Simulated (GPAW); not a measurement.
H6PbCBr3N (Pm), treated twice.

It takes space group Pm (No. 6, monoclinic). The conventional cell has a = 6.039 Å, b = 6.060 Å, c = 6.128 Å, α = 90.00°, β = 90.07°, γ = 90.00°. Nearest to H lie 1 N at 1.04 Å. H has 1 C at 1.09 Å nearest. Nearest to H lie 1 C at 1.10 Å. Nearest to Pb lie 6 Br at 2.98 to 3.11 Å. C has 3 H at 1.09 to 1.10 Å and 1 N at 1.49 Å nearest. Farther neighbours and most contacts between anions are not listed.

```xyz
12
Lattice="6.0385 0.0000 0.0000 0.0000 6.0597 0.0000 -0.0077 0.0000 6.1282" Properties=species:S:1:pos:R:3 pbc="T T T"
H     1.3105    5.2241    5.9332
H     1.0720    0.0000    1.2173
H     4.9819    5.1625    0.3776
H     5.2433    0.0000    4.9743
H     4.9819    0.8972    0.3776
H     1.3105    0.8356    5.9332
Pb    2.8662    3.0298    2.9292
C     5.4108    0.0000    6.0578
Br    2.5893    3.0298    5.9612
Br    2.6219    0.0000    3.1420
Br    5.8331    3.0298    2.7009
N     0.8488    0.0000    0.1990
```

The cell and positions are those that the Materials Project relaxed with its own functionals (PBE, PBE+U or r2SCAN), kept fixed. Spin-orbit coupling is left out unless a run names it.

The first (GPAW, G0W0 on LDA, PAW, 2×2×2 mesh, 350 bands, screening to 78 eV, Godby-Needs plasmon pole) moved the gap on the mesh from 1.90 eV to 3.06 eV.

What gap does the second give (GPAW, one-shot PBE0 on LDA, PAW, 2×2×2 mesh, static)?

3.59 eV, that is +0.53 eV from the first. A hybrid holds a fixed share of exchange, and no screening is computed.

The 2×2×2 mesh is coarse for this cell, which bears on the long-range parts of exchange and screening.

Measured cost of this study's runs, whether or not they are used above (GPAW, H6PbCBr3N, 12 atoms, cutoff 600 eV), all on 8 MPI ranks of AMD EPYC 7R43 (Zen 3), shared host:

| run | level | k-mesh | bands | screening cutoff | frequencies | wall time |
| --- | --- | --- | --- | --- | --- | --- |
| SCF | LDA | 4×4×4 | – | – | – | 78 s |
| states at fixed density | LDA | 2×2×2 | 764 | – | – | 4.5 min |
| G0W0 | LDA | 2×2×2 | 350 | 78 eV | plasmon pole | 76 s |
| hybrid levels | PBE0 on LDA | 2×2×2 | – | – | – | 6.5 s |

Each time is that of one step. Some steps read the files of earlier runs, which need not all be listed here.

[Paths, hosts, dates, memory and timing lines, banners, echoed tables and standing remarks are left out of the program output.]

[Logs are printed without paths, hosts, clocks, repeated set-up lines and the standing remarks that a program may print on its own settings, such as how far it seeks lower states.]

[Runs of the session that timed out or met a known fault of the program may be left out.]

[Hosts, paths, dates, database ids (printed as entryN), source tags and the programs' standing remarks are cut or masked in the printed files.]
